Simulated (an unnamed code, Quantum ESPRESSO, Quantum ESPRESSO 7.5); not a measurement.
# Charging Ni(100), 5 layers

Wanted: the capacitance of Ni(100), 5 layers by the effective screening medium.

Program: Quantum ESPRESSO 7.5. Level of theory: plane-wave DFT, PBE, GBRV ultrasoft pseudopotentials (geometry by the unnamed code with PAW datasets; geometry under PBE). Results are calculated unless marked as measured.

**Measured values to reproduce.**

“Anisotropic work function of elemental crystals” (2019, arxiv:1902.07811) quotes from earlier work for Ni (clean (100) face): work function (clean (100) face) 5.17 eV.

## (1) The structure

The cell holds 5 atoms: 5 Ni. Cell: a = 2.489 Å, b = 2.489 Å, c = 22.040 Å, α = 90.0°, β = 90.0°, γ = 90.0°. It derives from Ni. Vacuum lies along c.

## (2) Relaxation with the unnamed code

A relaxation in the unnamed code fixes the structure of this slab for the runs on it.

The input, input.yaml:

```yaml
crystal:
  lattice:
    - [2.4890158698, 0.0, 0.0]
    - [0.0, 2.4890158698, 0.0]
    - [0.0, 0.0, 22.04]
  atoms:
    - { symbol: Ni, position: [0.0, 0.0, 0.3402903811], spin: 0.7 }
    - { symbol: Ni, position: [0.5, 0.5, 0.4201451906], spin: 0.7 }
    - { symbol: Ni, position: [0.0, 0.0, 0.5], spin: 0.7 }
    - { symbol: Ni, position: [0.5, 0.5, 0.5798548094], spin: 0.7 }
    - { symbol: Ni, position: [0.0, 0.0, 0.6597096189], spin: 0.7 }
magnetization:
  spin_polarized: true
kpoints:
  mp_grid: { grid: [12, 12, 1] }
hamiltonian:
  xc: pbe
scf:
  occupations: { method: fermi_dirac, width: 0.1 }
  convergence: { dr2_threshold: 1.0e-08 }
efield:
  axis: 3
  dipole_correction: true
  ramp_position: 0.97
  ramp_width: 0.04
relax:
  f_tol: 0.01
  constraints: [{ sites: [0, 1, 2] }]
output:
  write_potential: true
  write_density: true
  volumetric_format: npy
```

The run is started by

```
$ dft run input.yaml --threads 4 --pin off --max-ram 16384MiB --backend cpu --events-out ev --progress --plain --runs-dir out
```

Numbers of over 12 decimals in the logs are rounded to 6 here.

What it wrote:

```text
Engine: dft, aarch64-unknown-linux-gnu
Pseudopotentials: kind: paw
Pseudopotential: Ni, paw, valence charge 18, recommended cutoff 420 eV (normal), Ni.paw
Functional definition: PBE
  parameter kappa = 0.804
  parameter beta = 0.066725
  exchange = pbe_x(kappa = kappa, mu = beta*pi^2/3)
  correlation = pbe_c(beta = beta)
Crystal: 5 atoms, lattice volume = 136.542 Å³
Basis set: ecut = 420 eV, 2649 PW (Γ), exchange–correlation on 36×36×300 points (8 copies of the dense FFT grid, shifted against one another)
Bands: 57, of which v1, the nominal top of the filled ones, is band 45 counted from 1 (44 counted from 0)
Symmetry: 8 space group operations
k-points: 28 of 144
Non-local potential: Ni, projectors of the file, l = 0: 3, l = 1: 2, l = 2: 3, l = 3: 1
PAW form: soft (Blöchl's): semilocal exchange-correlation on the pseudo side does not see the compensation charge
PAW one-centre angular grid: Ni, 590 points (default); XC on 64 Gauss nodes
Initial density: superposition of atomic densities (neutral atoms: chi_scale 0, normalization atom)
Starting moments: Σ|m| = 3.5 μB on 5 of 5 sites
Initial wavefunctions: pseudopotential atomic-orbital guess
Functional: x = pbe(κ = 0.804, μ = 0.219515), c = pbe(β = 0.066725)
SCF iter   1: F=—  HF=-29192.231014 eV  |F-HF|=—  |Δ(HF+E_count)|=         —  Δρ=2.95e-2 (↑1.55e-2 ↓2.95e-2)  dr2=4.74e0  dr2_m=3.32e-1  M=3.758 μB ∫|m|=3.919 μB  β_m=1.00  ethr=3.10e-3  p=0.000 e·Å  D=3.36e-7 V/Å  ΔV_dip=-0.00 eV  dr2_dipole=6.65e-8  V_vac-E_F(+/−)=7.20/7.20 eV  ⟨swp⟩=9.9  Hψ=15486  notcnv=0  defer=55
Mixer restart at iter 1: flushing history
efield: sawtooth ramp at fractional position 0.9700 (set: `efield.ramp_position`, or a place that a band, a saddle search or an elastic batch's reference lends), width 0.0400; the density the first Hamiltonian is built on has a dipole p = 0.000 e·Å; the dipole correction subtracts the counter field D = 3.36e-7 V/Å, which shifts the + side's vacuum level by -0.00 eV against the − side's; the planar-averaged density in the ramp window peaks in size at 2.2e-5 e/Å³
preconditioner: auto → LDOS  [metal: Δε(μ)=0.002 eV  Ē_g=7.532 eV  σ=0.100 eV  W_gap=0.00  n_scr=28 (ndim 8)  ℏωp=22.5 eV  f_vac=0.538  D(μ)=10.28/eV (n_scr^D=128)]
spin=Collinear: LDOS preconditioning applied to the charge; magnetization (m = ρ↑ − ρ↓) channel mixes plain (no charge-response kernel on spin).
SCF iter   2: F=—  HF=-29192.886998 eV  |F-HF|=—  |Δ(HF+E_count)|=   6.56e-1  Δρ=1.38e-2 (↑1.38e-2 ↓1.04e-2)  dr2=7.76e-1  dr2_m=7.74e-3  M=3.699 μB ∫|m|=4.026 μB  β_m=0.32  ethr=3.10e-3  p=0.000 e·Å  D=2.15e-4 V/Å  ΔV_dip=-0.00 eV  dr2_dipole=3.63e-5  V_vac-E_F(+/−)=6.24/6.25 eV  ⟨swp⟩=2.4  Hψ=5352  notcnv=0  defer=165
density mixer auto → msr1: a metal under ldos (density of states about μ 4.01 of a free-electron gas's, 28 screened modes)
SCF iter   3: F=—  HF=-29194.713813 eV  |F-HF|=—  |Δ(HF+E_count)|=    1.83e0  Δρ=6.85e-3 (↑6.85e-3 ↓5.65e-3)  dr2=1.74e-1  dr2_m=4.73e-3  M=3.689 μB ∫|m|=4.052 μB  β_m=0.49  ethr=8.62e-4  p=0.000 e·Å  D=4.23e-4 V/Å  ΔV_dip=-0.01 eV  dr2_dipole=1.47e-4  V_vac-E_F(+/−)=5.77/5.78 eV  ⟨swp⟩=2.8  Hψ=5065  notcnv=0  defer=166
SCF iter   4: F=—  HF=-29196.519619 eV  |F-HF|=—  |Δ(HF+E_count)|=         —  Δρ=5.88e-3 (↑5.30e-3 ↓5.88e-3)  dr2=1.08e-1  dr2_m=2.57e-3  M=3.619 μB ∫|m|=4.049 μB  β_m=0.49  ethr=1.93e-4  p=0.000 e·Å  D=3.62e-4 V/Å  ΔV_dip=-0.01 eV  dr2_dipole=7.28e-5  V_vac-E_F(+/−)=5.24/5.25 eV  ⟨swp⟩=2.8  Hψ=6074  notcnv=0  defer=167
SCF iter   5: F=—  HF=-29196.889651 eV  |F-HF|=—  |Δ(HF+E_count)|=   3.70e-1  Δρ=4.92e-3 (↑1.75e-3 ↓4.92e-3)  dr2=3.88e-2  dr2_m=5.49e-3  M=3.513 μB ∫|m|=3.955 μB  β_m=0.75  ethr=1.20e-4  p=0.000 e·Å  D=2.57e-4 V/Å  ΔV_dip=-0.01 eV  dr2_dipole=1.67e-5  V_vac-E_F(+/−)=5.09/5.09 eV  ⟨swp⟩=2.3  Hψ=5116  notcnv=0  defer=172
SCF iter   6: F=—  HF=-29196.983944 eV  |F-HF|=—  |Δ(HF+E_count)|=   9.43e-2  Δρ=2.99e-3 (↑1.19e-3 ↓2.99e-3)  dr2=1.34e-2  dr2_m=1.64e-3  M=3.417 μB ∫|m|=3.865 μB  β_m=0.87  ethr=4.32e-5  p=0.000 e·Å  D=1.79e-5 V/Å  ΔV_dip=-0.00 eV  dr2_dipole=1.26e-6  V_vac-E_F(+/−)=4.97/4.97 eV  ⟨swp⟩=2.2  Hψ=5137  notcnv=0  defer=172
SCF iter   7: F=—  HF=-29196.983178 eV  |F-HF|=—  |Δ(HF+E_count)|=   7.67e-4  Δρ=1.01e-3 (↑8.91e-4 ↓1.01e-3)  dr2=2.69e-3  dr2_m=9.33e-5  M=3.413 μB ∫|m|=3.862 μB  β_m=0.75  ethr=1.49e-5  p=0.000 e·Å  D=1.08e-4 V/Å  ΔV_dip=-0.00 eV  dr2_dipole=2.49e-6  V_vac-E_F(+/−)=4.92/4.92 eV  ⟨swp⟩=2.6  Hψ=5966  notcnv=0  defer=172
SCF iter   8: F=—  HF=-29196.982632 eV  |F-HF|=—  |Δ(HF+E_count)|=   5.45e-4  Δρ=6.58e-4 (↑2.65e-4 ↓6.58e-4)  dr2=7.22e-4  dr2_m=6.79e-5  M=3.409 μB ∫|m|=3.858 μB  β_m=0.67  ethr=2.99e-6  p=-0.000 e·Å  D=-6.08e-5 V/Å  ΔV_dip=0.00 eV  dr2_dipole=2.05e-7  V_vac-E_F(+/−)=4.92/4.92 eV  ⟨swp⟩=2.3  Hψ=5494  notcnv=0  defer=169
SCF iter   9: F=—  HF=-29196.982518 eV  |F-HF|=—  |Δ(HF+E_count)|=   1.14e-4  Δρ=2.25e-4 (↑6.76e-5 ↓2.25e-4)  dr2=7.34e-5  dr2_m=1.53e-5  M=3.409 μB ∫|m|=3.859 μB  β_m=0.72  ethr=8.02e-7  p=0.000 e·Å  D=2.67e-6 V/Å  ΔV_dip=-0.00 eV  dr2_dipole=1.02e-8  V_vac-E_F(+/−)=4.91/4.91 eV  ⟨swp⟩=2.1  Hψ=4557  notcnv=0  defer=169
SCF iter  10: F=—  HF=-29196.982527 eV  |F-HF|=—  |Δ(HF+E_count)|=   8.79e-6  Δρ=8.82e-5 (↑6.86e-5 ↓8.82e-5)  dr2=1.67e-5  dr2_m=6.95e-7  M=3.408 μB ∫|m|=3.858 μB  β_m=0.65  ethr=8.15e-8  p=-0.000 e·Å  D=-1.76e-5 V/Å  ΔV_dip=0.00 eV  dr2_dipole=2.94e-8  V_vac-E_F(+/−)=4.91/4.91 eV  ⟨swp⟩=2.0  Hψ=4705  notcnv=0  defer=169
SCF iter  11: F=—  HF=-29196.982524 eV  |F-HF|=—  |Δ(HF+E_count)|=   3.23e-6  Δρ=3.87e-5 (↑3.23e-5 ↓3.87e-5)  dr2=3.41e-6  dr2_m=1.69e-7  M=3.408 μB ∫|m|=3.859 μB  β_m=0.51  ethr=1.85e-8  p=0.000 e·Å  D=1.97e-5 V/Å  ΔV_dip=-0.00 eV  dr2_dipole=8.13e-8  V_vac-E_F(+/−)=4.90/4.91 eV  ⟨swp⟩=2.1  Hψ=4860  notcnv=0  defer=169
SCF iter  12: F=—  HF=-29196.982522 eV  |F-HF|=—  |Δ(HF+E_count)|=   1.29e-6  Δρ=1.12e-5 (↑6.57e-6 ↓1.12e-5)  dr2=1.38e-7  dr2_m=5.30e-8  M=3.408 μB ∫|m|=3.859 μB  β_m=0.67  ethr=3.79e-9  p=-0.000 e·Å  D=-3.74e-8 V/Å  ΔV_dip=0.00 eV  dr2_dipole=1.78e-9  V_vac-E_F(+/−)=4.90/4.90 eV  ⟨swp⟩=2.8  Hψ=6158  notcnv=0  defer=169
SCF iter  13: F=—  HF=-29196.982523 eV  |F-HF|=—  |Δ(HF+E_count)|=   3.91e-7  Δρ=5.88e-6 (↑2.42e-6 ↓5.88e-6)  dr2=4.54e-8  dr2_m=1.08e-8  M=3.408 μB ∫|m|=3.859 μB  β_m=0.83  ethr=1.53e-10  p=0.000 e·Å  D=7.46e-7 V/Å  ΔV_dip=-0.00 eV  dr2_dipole=3.05e-10  V_vac-E_F(+/−)=4.90/4.90 eV  ⟨swp⟩=2.2  Hψ=4917  notcnv=0  defer=169
[...]
spin=Collinear: LDOS preconditioning applied to the charge; magnetization (m = ρ↑ − ρ↓) channel mixes plain (no charge-response kernel on spin).
SCF iter   2: F=—  HF=-29196.993292 eV  |F-HF|=—  |Δ(HF+E_count)|=   1.76e-5  Δρ=3.00e-5 (↑2.84e-5 ↓3.00e-5)  dr2=1.81e-5  dr2_m=1.59e-8  M=3.404 μB ∫|m|=3.854 μB  β_m=0.33  ethr=5.29e-8  p=0.000 e·Å  D=2.54e-5 V/Å  ΔV_dip=-0.00 eV  dr2_dipole=7.98e-6  V_vac-E_F(+/−)=4.91/4.91 eV  ⟨swp⟩=2.0  Hψ=4735  notcnv=0  defer=181
density mixer auto → msr1: a metal under ldos (density of states about μ 3.64 of a free-electron gas's, 28 screened modes)
SCF iter   3: F=—  HF=-29196.993292 eV  |F-HF|=—  |Δ(HF+E_count)|=   8.46e-7  Δρ=2.97e-5 (↑2.97e-5 ↓1.48e-5)  dr2=2.90e-6  dr2_m=2.58e-7  M=3.404 μB ∫|m|=3.854 μB  β_m=0.38  ethr=2.01e-8  p=0.000 e·Å  D=4.76e-6 V/Å  ΔV_dip=-0.00 eV  dr2_dipole=7.49e-7  V_vac-E_F(+/−)=4.91/4.91 eV  ⟨swp⟩=1.5  Hψ=3333  notcnv=0  defer=181
SCF iter   4: F=—  HF=-29196.993292 eV  |F-HF|=—  |Δ(HF+E_count)|=   2.07e-7  Δρ=1.72e-5 (↑1.72e-5 ↓1.24e-5)  dr2=9.52e-7  dr2_m=2.10e-7  M=3.404 μB ∫|m|=3.854 μB  β_m=0.46  ethr=3.22e-9  p=0.000 e·Å  D=2.74e-5 V/Å  ΔV_dip=-0.00 eV  dr2_dipole=2.55e-7  V_vac-E_F(+/−)=4.91/4.91 eV  ⟨swp⟩=1.9  Hψ=4229  notcnv=0  defer=181
SCF iter   5: F=—  HF=-29196.993292 eV  |F-HF|=—  |Δ(HF+E_count)|=   4.45e-7  Δρ=8.71e-6 (↑8.71e-6 ↓6.68e-6)  dr2=1.13e-7  dr2_m=5.92e-8  M=3.405 μB ∫|m|=3.854 μB  β_m=0.55  ethr=1.06e-9  p=0.000 e·Å  D=5.75e-5 V/Å  ΔV_dip=-0.00 eV  dr2_dipole=1.81e-8  V_vac-E_F(+/−)=4.90/4.91 eV  ⟨swp⟩=2.1  Hψ=4654  notcnv=0  defer=181
SCF iter   6: F=—  HF=-29196.993292 eV  |F-HF|=—  |Δ(HF+E_count)|=   1.52e-7  Δρ=5.67e-6 (↑4.41e-6 ↓5.67e-6)  dr2=4.78e-8  dr2_m=1.87e-8  M=3.405 μB ∫|m|=3.854 μB  β_m=0.57  ethr=1.26e-10  p=0.000 e·Å  D=7.10e-5 V/Å  ΔV_dip=-0.00 eV  dr2_dipole=7.27e-10  V_vac-E_F(+/−)=4.90/4.91 eV  ⟨swp⟩=2.0  Hψ=5019  notcnv=0  defer=181
SCF iter   7: F=—  HF=-29196.993292 eV  |F-HF|=—  |Δ(HF+E_count)|=   4.55e-8  Δρ=2.31e-6 (↑1.54e-6 ↓2.31e-6)  dr2=9.88e-8  dr2_m=1.68e-9  M=3.405 μB ∫|m|=3.854 μB  β_m=0.50  ethr=5.31e-11  p=0.000 e·Å  D=7.00e-5 V/Å  ΔV_dip=-0.00 eV  dr2_dipole=4.26e-8  V_vac-E_F(+/−)=4.90/4.91 eV  ⟨swp⟩=2.2  Hψ=4995  notcnv=0  defer=181
SCF iter   8: F=—  HF=-29196.993292 eV  |F-HF|=—  |Δ(HF+E_count)|=   4.35e-9  Δρ=1.13e-6 (↑1.13e-6 ↓5.96e-7)  dr2=1.07e-8  dr2_m=6.71e-10  M=3.405 μB ∫|m|=3.854 μB  β_m=0.55  ethr=5.31e-11  p=0.000 e·Å  D=7.01e-5 V/Å  ΔV_dip=-0.00 eV  dr2_dipole=4.54e-9  V_vac-E_F(+/−)=4.90/4.91 eV  ⟨swp⟩=1.3  Hψ=3223  notcnv=0  defer=181
SCF iter   9: F=—  HF=-29196.993292 eV  |F-HF|=—  |Δ(HF+E_count)|=   6.54e-9  Δρ=6.59e-7 (↑5.75e-7 ↓6.59e-7)  dr2=1.17e-9  dr2_m=3.49e-10  M=3.405 μB ∫|m|=3.854 μB  β_m=0.76  ethr=1.19e-11  p=0.000 e·Å  D=7.05e-5 V/Å  ΔV_dip=-0.00 eV  dr2_dipole=1.72e-10  V_vac-E_F(+/−)=4.90/4.91 eV  ⟨swp⟩=2.0  Hψ=4075  notcnv=0  defer=181
SCF iter  10: F=—  HF=-29196.993292 eV  |F-HF|=—  |Δ(HF+E_count)|=   2.83e-9  Δρ=3.22e-6 (↑8.42e-7 ↓3.22e-6)  dr2=6.41e-8  dr2_m=2.18e-9  M=3.405 μB ∫|m|=3.854 μB  β_m=0.54  ethr=1.29e-12  p=0.000 e·Å  D=7.19e-5 V/Å  ΔV_dip=-0.00 eV  dr2_dipole=2.74e-8  V_vac-E_F(+/−)=4.90/4.91 eV  ⟨swp⟩=2.7  Hψ=6231  notcnv=0  defer=181  recentre
SCF iter  11: F=—  HF=-29196.993292 eV  |F-HF|=—  |Δ(HF+E_count)|=  4.73e-10  Δρ=1.58e-6 (↑4.50e-7 ↓1.58e-6)  dr2=1.44e-8  dr2_m=4.32e-10  M=3.405 μB ∫|m|=3.854 μB  β_m=0.42  ethr=1.29e-12  p=0.000 e·Å  D=7.17e-5 V/Å  ΔV_dip=-0.00 eV  dr2_dipole=5.33e-9  V_vac-E_F(+/−)=4.90/4.91 eV  ⟨swp⟩=2.0  Hψ=5653  notcnv=0  defer=181
SCF iter  12: F=-29196.993292 eV  HF=-29196.993292 eV  |F-HF|=3.59e-9  |Δ(HF+E_count)|=  6.18e-11  Δρ=6.93e-7 (↑1.96e-7 ↓6.93e-7)  dr2=2.91e-9  dr2_m=8.89e-11  M=3.405 μB ∫|m|=3.854 μB  ethr=1.29e-12  p=0.000 e·Å  D=7.20e-5 V/Å  ΔV_dip=-0.00 eV  dr2_dipole=6.95e-10  V_vac-E_F(+/−)=4.90/4.91 eV  ⟨swp⟩=7.2  Hψ=16719  notcnv=0
SCF 4 converged in 12 iterations: F = -29196.993292 eV  dr2 = 2.91e-9
relax step   4: F+E_penalty+E_count = -29196.99329240 eV  Δ(F+E_penalty+E_count) = -1.872e-5 eV  max|allowed force component| = 3.629e-5 eV/Å  Δτ_max = 0.0017 Å  (12 SCF iters, accepted)
NSCF: frozen V_eff on 28 k-points
the band table was solved once a step of the walk had ended and its energy, with any forces and stress, was formed, with the checks that follow a solve (16578 applications of the Hamiltonian). They found nothing against the state; the energy, forces and stress were not computed again (output.eigenvalues in the input reference)
WARN: The output density's exchange-correlation potential varies sharply where the density is thin. Do not read a vacuum level from v_tot or v_xc, or from such a field of the output density. On a cell that repeats whose density bears no net charge and no dipole along the vacuum's axis use v_es (v_loc + v_h of the components); under efield.dipole_correction with no amplitude use v_es + v_field, which holds any externa [...]
SCF converged after 12 iterations
Magnetization: 3.4048 μB (46.7024 up, 43.2976 down)
Absolute magnetization: 3.8578 μB (∫|ρ↑−ρ↓|, with the PAW one-centre terms)
Spin contamination: 0.0465 ħ² per cell (⟨S²⟩ above its minimum at these occupations)
Per-site moments (μB) at R_I (Å): [(0.770841, 1.026719), (0.686362, 1.026719), (0.684948, 1.026719), (0.689401, 1.008456), (0.766496, 1.008456)]
Free energy (F): -29196.993292 eV
Harris-Foulkes:  -29196.993292 eV  (|F-HF|=3.59e-9)
Internal energy: -29196.702770 eV  (E = F + TS)
E sigma→0 (E₀):  -29196.848031 eV
Entropy (-TS):   -0.290523 eV (-58.105 meV/atom)
Fermi energy:    4.360748 eV
Dipole field:    D = 0.000115 V/Å  (p = 0.000087 e·Å, saw-weighted, corrected)
Work function:   Φ+ = 4.9033 eV   Φ− = 4.9059 eV
Levels:          The Fermi level and band energies are counted from a zero that moves with the ramp; work functions are not
--- Per-component energies (eV) ---
  E_band       = -2650.140855
  E_kinetic    = 1407.860959
  E_local      = -177982.844186  (includes V_loc(G=0)·N_el)
  E_nonlocal   = 3186.226776
  E_hartree    = 86958.946487
  E_xc         = -420.135077
  E_vxc        = -541.414038  (∫ρ·V_xc dr)
  E_paw        = -8155.079647  (= ΣΔE_a)
  E_vpaw       = -2637.859914  (= ΣTr[D̂ρ^β])
  E_aug_tail   = 0.002585  (compensation charges beyond the density's cutoff)
  E_efield     = 0.000000  (sawtooth field / dipole correction)
  E_vefield    = -0.002216  (∫n·V_field dr)
  E_ewald      = 65808.319334
  E_smearing   = -0.290523  (= −TS)
  E_closure    = -0.000000  (closes the sum)
  Σ components = -29196.993292   (vs F -29196.993292, Δ=0.00e0)
--- Forces (eV/Å), atoms counted from 1 ---
  atom   1  Ni     0.00000000     0.00000000     0.31780759
  atom   2  Ni     0.00000000     0.00000000    -0.35825120
  atom   3  Ni     0.00000000     0.00000000     0.04043763
  atom   4  Ni    -0.00000000     0.00000000     0.00003524
  atom   5  Ni    -0.00000000     0.00000000    -0.00003629
  max |Σ_I F_I| component: 7.03e-6 eV/Å
--- Band table (eV; the first three rows and the last of 56) ---
  k-point 0 ↑: bands = [... 41 lower, 3.2741, 3.5407, 3.5449, 3.5449, 3.7164, 3.7891, 3.8184, 3.8184, ... 8 higher]
  k-point 1 ↑: bands = [... 41 lower, 3.3085, 3.3858, 3.4154, 3.6389, 3.6549, 3.7252, 3.7598, 3.8372, ... 8 higher]
  k-point 2 ↑: bands = [... 41 lower, 3.2205, 3.2423, 3.2821, 3.5517, 3.6099, 3.7821, 3.8213, 4.2634, ... 8 higher]
  k-point 27 ↓: bands = [... 41 lower, 4.7430, 4.7995, 5.0053, 5.0425, 7.5677, 7.5677, 9.4734, 9.4734, ... 8 higher]
--- Relaxed structure (4 steps of the walk, 4 accepted, 0 SCFs on fresh bases) ---
  F+E_penalty+E_count = -29196.99329240 eV   max|allowed force component| = 3.629e-5 eV/Å
  atoms:
    - { symbol: Ni, position: [0.0, 0.0, 0.3402903811] }
    - { symbol: Ni, position: [0.5, 0.5, 0.4201451906] }
    - { symbol: Ni, position: [0.0, 0.0, 0.5] }
    - { symbol: Ni, position: [0.5, 0.5, 0.580590] }
    - { symbol: Ni, position: [0, 0.0, 0.657578] }
```

Run time: 60 s. Hardware: 4 threads of Arm Neoverse V2, shared host; peak memory 0.66 GiB; 3.9 min of CPU time.

Step by step:

```tsv
step	energy less that of the first step (eV)	largest force component (eV/Å)
1	0.0000	0.3679
2	-0.0063	0.2497
3	-0.0108	0.0167
4	-0.0108	0.0000
```

The atoms that moved most (Å):

```tsv
atom	dx	dy	dz	length
Ni5	0.000	0.000	-0.047	0.047
Ni4	0.000	0.000	0.016	0.016
```

The relaxed structure:

```xyz
5
Lattice="2.4890 0.0000 0.0000 0.0000 2.4890 0.0000 0.0000 0.0000 22.0400" Properties=species:S:1:pos:R:3
Ni    0.0000    0.0000    7.5000
Ni    1.2445    1.2445    9.2600
Ni    0.0000    0.0000   11.0200
Ni    1.2445    1.2445   12.7962
Ni    0.0000    0.0000   14.4930
```

The relaxation lowers the energy by 2 meV an atom. Held were the atoms numbered 1, 2 and 3; the forces quoted are those on the free ones.

Read from the output:

* free energy: -29196.9933 eV
* energy at zero smearing: -29196.8480 eV
* smearing term TS: 0.2905 eV
* Fermi energy: 4.361 eV
* magnetization: 3.405 μB
* absolute magnetization: 3.858 μB
* site moments: 0.7708, 0.6864, 0.6849, 0.6894, 0.7665 μB
* symmetry operations: 8
* work function of the upper face: 4.903 eV
* work function of the lower face: 4.906 eV
* dipole along the normal: 8.67e-5 e·Å

[end of part 1 of 7]

[Logs are printed without paths, hosts, clocks, repeated set-up lines and the standing remarks that a program may print on its own settings, such as how far it seeks lower states.]

[Hosts, paths, dates, database ids (printed as entryN), source tags and the programs' standing remarks are cut or masked in the printed files.]

[Maps of the electrostatic potential energy from the unnamed code leave out the sawtooth potential of an applied field or a dipole correction, so their vacuum need not be flat; planar profiles and work functions include it.]
